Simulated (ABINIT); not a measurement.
# CaO (Fm-3m): G0W0 in ABINIT against the wavefunction cutoff in GW, part 2 of 2

Wanted: the cheapest wavefunction cutoff in GW that holds the gap of CaO (Fm-3m).

ABINIT 10.8.3; PBE and many-body steps on it, plane waves. Known limits of the many-body steps: not at the basis limit; coarse k mesh.

So far. Step 2 (Screening, 4×4×4 mesh, 28 bands, screening to 130.6 eV): Local fields lower ε∞ by 9 %. On a Γ-centred mesh this coarse the value itself is usually too large, while a short band sum pulls it down. Step 5 (18 Ha): The gap on the mesh goes from 3.66 eV to 5.73 eV, a correction of +2.07 eV.

**6. Screening, 4×4×4 mesh, 28 bands, screening to 130.6 eV**

This step: RPA screening on PBE, plane waves, norm-conserving pseudopotentials.

File run.abi:

```
acell 3*1.0 Angstrom
rprim 
  -0.000000000000 2.403555696000 2.403555696000
  2.403555696000 -0.000000000000 2.403555696000
  2.403555696000 2.403555696000 -0.000000000000
ntypat 2
znucl 20 8
natom 2
typat 1 2
xred 
  0.000000000000 0.000000000000 0.000000000000
  0.500000000000 0.500000000000 0.500000000000
pp_dirpath "pseudos"
pseudos "Ca.upf, O.upf"
ecut 36
ngkpt 4 4 4
nshiftk 1
shiftk 0 0 0
kptopt 1
chksymbreak 0
istwfk *1
occopt 1
irdwfk 1
optdriver 3
nband 28
ecuteps 4.8
inclvkb 2
awtr 1
symchi 1
ecutwfn 27
indata_prefix "in"
outdata_prefix "out"
tmpdata_prefix "tmp"
```

Started as:

```console
$ OMP_NUM_THREADS=1 mpirun -n 4 abinit run.abi > log
```

What it wrote:

```text
.Version 10.8.3 of ABINIT. v10.8.2 released Aug 2026.

 Symmetries : space group Fm -3 m (#225); Bravais cF (face-center cubic)
[... echo of the input left out ...]
== DATASET  1 ==================================================================
-   mpi_nproc: 4, omp_nthreads: 1 (-1 if OMP is not activated)

--- !DatasetInfo
iteration_state: {dtset: 1, }
dimensions: {natom: 2, nkpt: 8, mband: 28, nsppol: 1, nspinor: 1, nspden: 1, mpw: 1283, }
cutoff_energies: {ecut:  27.0, pawecutdg:  -1.0, }
[...]
--------------------------------------------------------------------------------
[... chi0 elements left out ...]
 For q-point:  0.000010 0.000020 0.000030
  dielectric constant =   3.6566
  dielectric constant without local fields =   4.0008

  Average fulfillment of the sum rule on Im[epsilon] for q-point    1 :     34.18  [%]
[... wings left out ...]
  q-point number  2        q = ( 0.250000, 0.000000, 0.000000) [r.l.u.]
--------------------------------------------------------------------------------
[... chi0 elements left out ...]
  Average fulfillment of the sum rule on Im[epsilon] for q-point    2 :     58.19  [%]

 [... 6 further q-points ...]
```

Elapsed: 3.4 s, on 4 MPI ranks of Arm Neoverse V2, shared host; peak memory 0.37 GiB; 13 s of CPU time.

Numbers from this step:

```
ε∞ with local fields, on this mesh, along the program's q direction : 3.657
the same without local fields                                       : 4.001
plasma frequency                                                    : 28.18 eV
plane waves in the screening matrix                                 : 113
```

**7. 27 Ha**

This step: G0W0 on PBE, plane waves, norm-conserving pseudopotentials.

run.abi: that of step 6 with these lines changed.

```diff
@@ -23,8 +23,17 @@
 irdwfk 1
-optdriver 3
+optdriver 4
 nband 28
+gwcalctyp 0
+ecutsigx 27
+symsigma 1
+nkptgw 2
+kptgw 
+  0.0000000000 0.0000000000 0.0000000000
+  0.5000000000 0.5000000000 0.0000000000
+bdgw 
+  6 12
+  7 10
 ecuteps 4.8
-inclvkb 2
-awtr 1
-symchi 1
+irdscr 1
+ppmodel 1
 ecutwfn 27
```

What it wrote:

```text
.Version 10.8.3 of ABINIT. v10.8.2 released Aug 2026.

 Symmetries : space group Fm -3 m (#225); Bravais cF (face-center cubic)
[... echo of the input left out ...]
== DATASET  1 ==================================================================
-   mpi_nproc: 4, omp_nthreads: 1 (-1 if OMP is not activated)

--- !DatasetInfo
iteration_state: {dtset: 1, }
dimensions: {natom: 2, nkpt: 8, mband: 28, nsppol: 1, nspinor: 1, nspden: 1, mpw: 1283, }
cutoff_energies: {ecut:  27.0, pawecutdg:  -1.0, }
[...]
Band     E0 <VxcDFT>   SigX SigC(E0)      Z dSigC/dE  Sig(E)    E-E0       E
[...]
9   8.757 -11.434  -5.852  -3.487   0.853  -0.173  -9.647   1.787  10.544
       10  13.145 -16.133  -8.824  -3.833   0.836  -0.197 -13.228   2.905  16.050

== END DATASET(S) ==============================================================
================================================================================

 -outvars: echo values of variables after computation  --------
           etotal      0.0000000000E+00
            nband          28
             nkpt           8
          spgroup         225
 [... the other variables as echoed above ...]

 Calculation completed.
```

Wall time 2.5 s (4 MPI ranks); peak memory 0.1 GiB; 9.5 s of CPU time.

Numbers from this step:

```
G0W0 gap on the points computed              : 5.787 eV
starting gap on the mesh                     : 3.662 eV
k of the valence top                         : 0, 0, 0
k of the conduction bottom                   : 0.5, 0.5, 0
least direct G0W0 gap on the computed points : 6.069 eV
```

Against the run before, the gap moves by +0.055 eV.

**8. Screening, 4×4×4 mesh, 28 bands, screening to 130.6 eV**

This step: RPA screening on PBE, plane waves, norm-conserving pseudopotentials.

run.abi: that of step 7 with these lines changed.

```diff
@@ -23,18 +23,8 @@
 irdwfk 1
-optdriver 4
+optdriver 3
 nband 28
-gwcalctyp 0
-ecutsigx 27
-symsigma 1
-nkptgw 2
-kptgw 
-  0.0000000000 0.0000000000 0.0000000000
-  0.5000000000 0.5000000000 0.0000000000
-bdgw 
-  6 12
-  7 10
 ecuteps 4.8
-irdscr 1
-ppmodel 1
-ecutwfn 27
+inclvkb 2
+awtr 1
+symchi 1
 indata_prefix "in"
```

What it wrote:

```text
.Version 10.8.3 of ABINIT. v10.8.2 released Aug 2026.

 Symmetries : space group Fm -3 m (#225); Bravais cF (face-center cubic)
[... echo of the input left out ...]
== DATASET  1 ==================================================================
-   mpi_nproc: 4, omp_nthreads: 1 (-1 if OMP is not activated)

--- !DatasetInfo
iteration_state: {dtset: 1, }
dimensions: {natom: 2, nkpt: 8, mband: 28, nsppol: 1, nspinor: 1, nspden: 1, mpw: 1964, }
cutoff_energies: {ecut:  36.0, pawecutdg:  -1.0, }
[...]
--------------------------------------------------------------------------------
[... chi0 elements left out ...]
 For q-point:  0.000010 0.000020 0.000030
  dielectric constant =   3.6547
  dielectric constant without local fields =   3.9986

  Average fulfillment of the sum rule on Im[epsilon] for q-point    1 :     34.19  [%]
[... wings left out ...]
  q-point number  2        q = ( 0.250000, 0.000000, 0.000000) [r.l.u.]
--------------------------------------------------------------------------------
[... chi0 elements left out ...]
  Average fulfillment of the sum rule on Im[epsilon] for q-point    2 :     58.19  [%]

 [... 6 further q-points ...]
```

Wall time 3.6 s (4 MPI ranks); peak memory 0.39 GiB; 14 s of CPU time.

Numbers from this step:

```
ε∞ with local fields, on this mesh, along the program's q direction : 3.655
the same without local fields                                       : 3.999
plasma frequency                                                    : 28.19 eV
plane waves in the screening matrix                                 : 113
```

**9. 36 Ha**

This step: G0W0 on PBE, plane waves, norm-conserving pseudopotentials.

run.abi: that of step 8 with these lines changed.

```diff
@@ -23,8 +23,17 @@
 irdwfk 1
-optdriver 3
+optdriver 4
 nband 28
+gwcalctyp 0
+ecutsigx 36
+symsigma 1
+nkptgw 2
+kptgw 
+  0.0000000000 0.0000000000 0.0000000000
+  0.5000000000 0.5000000000 0.0000000000
+bdgw 
+  6 12
+  7 10
 ecuteps 4.8
-inclvkb 2
-awtr 1
-symchi 1
+irdscr 1
+ppmodel 1
 indata_prefix "in"
```

What it wrote:

```text
.Version 10.8.3 of ABINIT. v10.8.2 released Aug 2026.

 Symmetries : space group Fm -3 m (#225); Bravais cF (face-center cubic)
[... echo of the input left out ...]
== DATASET  1 ==================================================================
-   mpi_nproc: 4, omp_nthreads: 1 (-1 if OMP is not activated)

--- !DatasetInfo
iteration_state: {dtset: 1, }
dimensions: {natom: 2, nkpt: 8, mband: 28, nsppol: 1, nspinor: 1, nspden: 1, mpw: 1964, }
cutoff_energies: {ecut:  36.0, pawecutdg:  -1.0, }
[...]
Band     E0 <VxcDFT>   SigX SigC(E0)      Z dSigC/dE  Sig(E)    E-E0       E
[...]
9   8.757 -11.435  -5.853  -3.487   0.853  -0.173  -9.648   1.787  10.544
       10  13.145 -16.134  -8.827  -3.833   0.836  -0.196 -13.230   2.904  16.050

== END DATASET(S) ==============================================================
================================================================================

 -outvars: echo values of variables after computation  --------
           etotal      0.0000000000E+00
            nband          28
             nkpt           8
          spgroup         225
 [... the other variables as echoed above ...]

 Calculation completed.
```

The job ended after 2.7 s (4 MPI ranks; peak memory 0.13 GiB).

This step gave:

* G0W0 gap on the points computed: 5.802 eV
* starting gap on the mesh: 3.662 eV
* k of the valence top: 0, 0, 0
* k of the conduction bottom: 0.5, 0.5, 0
* least direct G0W0 gap on the computed points: 6.085 eV

Against the run before, the gap moves by +0.015 eV.

**10. Side by side**

Times are wall times on 4 MPI ranks of Arm Neoverse V2, shared host, good to a factor of about two. A run's time includes the screening step that it read.

```tsv
run	mesh	bands	screening cutoff (eV)	DFT gap (eV)	gap on the mesh (eV)	direct (eV)	ε∞ used	time
10.8 Ha	4×4×4	28	130.6	3.662	5.550	5.805	3.84	4.4 s
18 Ha	4×4×4	28	130.6	3.662	5.732	5.999	3.69	4.8 s
27 Ha	4×4×4	28	130.6	3.662	5.787	6.069	3.66	5.9 s
36 Ha	4×4×4	28	130.6	3.662	5.802	6.085	3.65	6.4 s
```

**11. Results**

```yaml
10p8_ha: 5.550 eV
18_ha: 5.732 eV
27_ha: 5.787 eV
36_ha: 5.802 eV
known_limits: not at the basis limit; coarse k mesh
```

**Reading.** The setting moved: wavefunction cutoff in GW. From 10.8 Ha to 36 Ha the gap moves by +0.25 eV. The last step still moves it by +0.015 eV. Bands and screening cutoff are coupled, so a series along one setting does not show full convergence. The exchange cutoff follows the wavefunction cutoff here. Bands and cutoff are finite, so the gap is not at the basis limit. The miss can reach some tenths of an eV and take either sign; the mesh is an error of its own. In the G0W0 runs levels were corrected at 2 k points alone, so a gap called «on the mesh» is the least over those, and an edge elsewhere would be missed. The 4×4×4 mesh is coarse for this cell, which bears on the long-range parts of exchange and screening.

[Paths, hosts, dates, memory and timing lines, banners, echoed tables and standing remarks are left out of the program output.]

[Logs are printed without paths, hosts, clocks, repeated set-up lines and the standing remarks that a program may print on its own settings, such as how far it seeks lower states.]

[Runs of the session that timed out or met a known fault of the program may be left out.]

[Hosts, paths, dates, database ids (printed as entryN), source tags and the programs' standing remarks are cut or masked in the printed files.]

[G0W0 gaps are taken among the corrected bands and points alone; a level outside them can change the order at an edge.]

[Where the unnamed code stands beside ABINIT at settings called matched, ABINIT's density can come from a denser mesh and the files from another edition; pairs whose starting gaps differed by over 0.03 eV were left out, so agreement reads better than it is.]
